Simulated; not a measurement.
# Charge state −1 of As_O in Al2O3 (R-3c), part 3 of 3

Wanted: the geometry of As_O at charge −1 in Al2O3 (R-3c), and the states that it brings. We take a cell of 120 host atoms with 1 O taken out and 1 As put in.

Plane-wave PAW DFT, PBEsol; relaxation and single points of a defect supercell at fixed charge in a uniform background.

So far. Step 3 (Levels and charges at this geometry): Under PBEsol at the first k-point of a 2×2×2 shifted mesh, the highest filled state is spread over 4 of 120 atoms, and the lowest empty one, 3.80 eV above it, is spread over 116 of 120 atoms.

**5. One more run at this charge**

Level of this step: plane-wave PAW DFT, PBEsol; relaxation of a defect supercell at fixed charge, one choice changed.

The first relaxation is repeated from another random start, with a change in its input.

Contents of qm1.try2/input.yaml:

```yaml
crystal:
  lattice:
    - [9.54773486, 0.0, 0.0]
    - [-4.77386743, 8.26858093, 0.0]
    - [0.0, 0.0, 13.01480709]
  atoms:
    - { symbol: Al, position: [0.0, 0.0, 0.64792089] }
    - { symbol: Al, position: [0.16666667, 0.33333333, 0.31458755] }
[... 62 atom lines left out ...]
    - { symbol: Al, position: [0.66666667, 0.33333333, 0.51874578] }
[... 7 atom lines left out ...]
    - { symbol: O, position: [0.51373678, 0.33333333, 0.41666667] }
[... 6 atom lines left out ...]
    - { symbol: O, position: [0.81959655, 0.48626322, 0.41666667] }
[... 10 atom lines left out ...]
    - { symbol: Al, position: [0.5, 0.5, 0.64792089] }
[... 7 atom lines left out ...]
    - { symbol: Al, position: [0.83333333, 0.66666667, 0.48125422] }
[... 2 atom lines left out ...]
    - { symbol: Al, position: [0.83333333, 0.66666667, 0.68541245] }
[... 2 atom lines left out ...]
    - { symbol: O, position: [0.84707012, 0.5, 0.75] }
[... 1 atom line left out ...]
    - { symbol: As, position: [0.68040345, 0.51373678, 0.58333333] }
[... 1 atom line left out ...]
    - { symbol: O, position: [0.65292988, 0.65292988, 0.75] }
[... 3 atom lines left out ...]
    - { symbol: O, position: [0.66666667, 0.68040345, 0.41666667] }
[... 3 atom lines left out ...]
    - { symbol: O, position: [0.83333333, 0.81959655, 0.58333333] }
[... 2 atom lines left out ...]
    - { symbol: O, position: [0.98626322, 0.66666667, 0.58333333] }
  host:
    repeats: [2, 2, 1]
    atoms:
      - { symbol: Al, position: [0.0, 0.0, 0.64792089] }
      - { symbol: Al, position: [0.33333333, 0.66666667, 0.31458755] }
      # ... 28 more atoms of the perfect host
total_charge: -1
basis:
  ecutwfc: 420
  xc_grid: 2
hamiltonian:
  xc: pbesol
kpoints:
  mp_grid: { grid: [1, 1, 1], shift: [0.25, 0.25, 0.25] }
scf:
  occupations: { method: fixed }
  max_iter: 100
output:
  forces: true
  charged_corrections:
    epsilon: [3.3, 3.3, 3.26]
    static_epsilon: [9.72, 9.72, 11.81]
    defect_position: [0.680261, 0.513594, 0.583333]
relax:
  f_tol: 0.02
  max_steps: 40
  random_displacement: { seed: 3670 }
  constraints:
    - { sites: [0, 1, 2, 3, 4, 5, 6, 7, 8, 9, 10, 11, 12, 13, 14, 15, 16, 17, 18, 19, 20, 21, 22, 23, 24, 25, 26, 27, 28, 29, 30, 31, 32, 33, 34, 35, 36, 37, 38, 39, 40, 41, 42, 43, 44, 45, 46, 47, 48, 49, 50, 51, 52, 53, 54, 55, 56, 57, 58, 59, 60, 61, 62, 63, 65, 66, 67, 68, 69, 70, 71, 73, 74, 75, 76, 77, 78, 80, 82, 83, 84, 85, 86, 87, 88, 89, 91, 92, 93, 94, 95, 96, 97, 99, 100, 102, 103, 105, 107, 109, 110, 111, 113, 114, 115, 117, 118], fix: xyz }
```

On the command line:

```
$ dft run input.yaml --threads 4 --pin off --max-ram 6594MiB --backend cpu --events-out ev --progress --plain --runs-dir out
```

Numbers of over 12 decimals in the logs are rounded to 6 here.

Output:

```text
[...]
Crystal: 120 atoms, lattice volume = 1027.470 Å³
Basis set: ecut = 420 eV, 20023 PW (Γ), exchange–correlation on 128×128×180 points (8 copies of the dense FFT grid, shifted against one another)
Bands: 413, of which v1, the nominal top of the filled ones, is band 293 counted from 1 (292 counted from 0)
Symmetry: 1 space group operations
k-points: 1
[...]
SCF iter   1: F=—  HF=-69973.061937 eV  |F-HF|=—  |Δ(HF+E_count)|=         —  Δρ=2.02e-2  dr2=3.70e0  ethr=1.77e-3  ⟨swp⟩=5.0  Hψ=1299  notcnv=0  defer=117
[...]
SCF iter   7: F=-69971.888398 eV  HF=-69971.888399 eV  |F-HF|=4.69e-7  |Δ(HF+E_count)|=   8.78e-7  Δρ=1.05e-5  dr2=8.33e-7  ethr=1.61e-9  ⟨swp⟩=4.0  Hψ=1186  notcnv=0
SCF 1 converged in 7 iterations: F = -69971.888398 eV  dr2 = 8.33e-7
[...]
relax step   1: F+E_penalty+E_count = -69971.88839809 eV  Δ(F+E_penalty+E_count) = +0.000e0 eV  max|allowed force component| = 8.420e0 eV/Å  Δτ_max = 0.0000 Å  (7 SCF iters, dr2 threshold 1.00e-5 eV, accepted)
[...]
relax step   2: F+E_penalty+E_count = -69975.71538857 eV  Δ(F+E_penalty+E_count) = -3.827e0 eV  max|allowed force component| = 2.918e0 eV/Å  Δτ_max = 0.1786 Å  (6 SCF iters, dr2 threshold 1.00e-4 eV, accepted)
[...]
relax step   5: F+E_penalty+E_count = -69976.73469988 eV  Δ(F+E_penalty+E_count) = -4.754e-3 eV  max|allowed force component| = 3.175e-2 eV/Å  Δτ_max = 0.0107 Å  (5 SCF iters, dr2 threshold 4.22e-6 eV, accepted)
[...]
[... 7 atoms left out ...]
  atom  99  Al    -0.00033244    -0.00272084     0.00105097
  [... 2 atoms left out ...]
  atom 102  Al    -0.00139861    -0.00084600    -0.00085353
  [... 4 atoms left out ...]
  atom 107  As     0.00211019     0.00481345    -0.00035484
  [... 1 atom left out ...]
  atom 109  O      0.00165981     0.00076823    -0.00105693
  [... 7 atoms left out ...]
  atom 117  O      0.00136198     0.00043521     0.00057406
[...]
atom 120  O     -0.00055902     0.00093027     0.00017517
  max |Σ_I F_I| component: 1.06e-5 eV/Å
[...]
E_corr1          = +0.034872  (monopole, in the medium of both constants, with the held ions' static answer)
[...]
--- Band table (eV) ---
[...]
--- Relaxed structure (6 steps of the walk, 6 accepted, 0 SCFs on fresh bases) ---
  F+E_penalty+E_count = -69976.73486142 eV   max|allowed force component| = 4.813e-3 eV/Å
  atoms:
    - { symbol: Al, position: [-1.6666666801876119e-9, 1.6666666634186184e-9, 0.647921] }
    - { symbol: Al, position: [0.166667, 0.333333, 0.314588] }
[...]
- { symbol: Al, position: [0.664070, 0.307443, 0.512678] }
[...]
- { symbol: O, position: [0.505456, 0.322074, 0.407084] }
[...]
- { symbol: O, position: [0.823337, 0.485190, 0.406870] }
[...]
- { symbol: Al, position: [0.474101, 0.497399, 0.653983] }
[...]
- { symbol: Al, position: [0.839313, 0.671337, 0.471807] }
    [... 2 atoms left out ...]
    - { symbol: Al, position: [0.837994, 0.672640, 0.694876] }
    [... 4 atoms left out ...]
    - { symbol: As, position: [0.671681, 0.505011, 0.583339] }
    [... 1 atom left out ...]
    - { symbol: O, position: [0.651858, 0.656674, 0.759797] }
    [... 7 atoms left out ...]
    - { symbol: O, position: [0.839956, 0.835624, 0.581574] }
    [... 2 atoms left out ...]
    - { symbol: O, position: [1.002290, 0.673287, 0.585088] }
[key lines of the parts left out:]
SCF converged after 5 iterations
Free energy (F): -69976.734861 eV
Fermi energy:    11.313330 eV
```

Run time: 92 s. Hardware: 4 threads of Arm Neoverse V2, shared host; peak memory 2.4 GiB; 5.7 min of CPU time.

The run converged with other settings, drawn as a test and not checked for convergence; the results below rest on the first set.

What was changed: neighbours alone relax (within 2.8 A).

Its energy stands 1.325 eV above that of the sound run.

From the caveats of place-levels on the PBEsol run of this state at a 2×2×2 shifted mesh, each cut to its opening words:

- charge −1: how wide its charge is, is not read beside other atoms or cores, and a band state would take no correction

**6. Results**

- charge: −1
- total moment: none, the run has no spin polarisation
- energy gained in the first finished relaxation of this state as set up: 11.90 eV, from the randomly displaced start
- largest displacement from the ideal sites: 0.35 Å
- neighbours of As107: Al 2.13, Al 2.13, Al 2.22, Al 2.22, O 2.78, O 2.78, O 2.81, O 2.81, O 2.84, O 2.84 Å
- correction by place-levels, image charge and alignment (PBEsol): 0.01 eV
- move of As107 off its site: 0.16 Å
- highest filled state at the first k-point: spread over 4 of 120 atoms
- lowest empty state at the first k-point: 3.80 eV above it, spread over 116 of 120 atoms

In words: At charge −1 the cell relaxes by 11.90 eV from its start (a figure that depends in part on that start) in its first finished relaxation; after the last one (PBEsol) atoms stand up to 0.35 Å from the ideal sites; at the first k-point the highest filled state is spread over 4 of 120 atoms and the lowest empty one lies 3.80 eV above it. place-levels (PBEsol) holds charge −1 at 0 μB, and puts (0/−1) at 3.51 eV above the valence top, with a gap of 6.03 eV. The energy fell by 11.904 eV from the randomly displaced start; against the sites as typed, Al91 ends farthest off, by 0.35 Å, once the mean shift is taken out. Keep in mind: PBEsol makes the gap too small and tends to spread out bound carriers.

[Logs are printed without paths, hosts, clocks, repeated set-up lines and the standing remarks that a program may print on its own settings, such as how far it seeks lower states.]

[Hosts, paths, dates, database ids (printed as entryN), source tags and the programs' standing remarks are cut or masked in the printed files.]

[A defect's name tells the site on which it was built; relaxed atoms can leave that site.]

[For some hosts the program warned that the k-mesh of the response run may be too coarse for force constants and the static dielectric constant; such warnings are not shown here.]
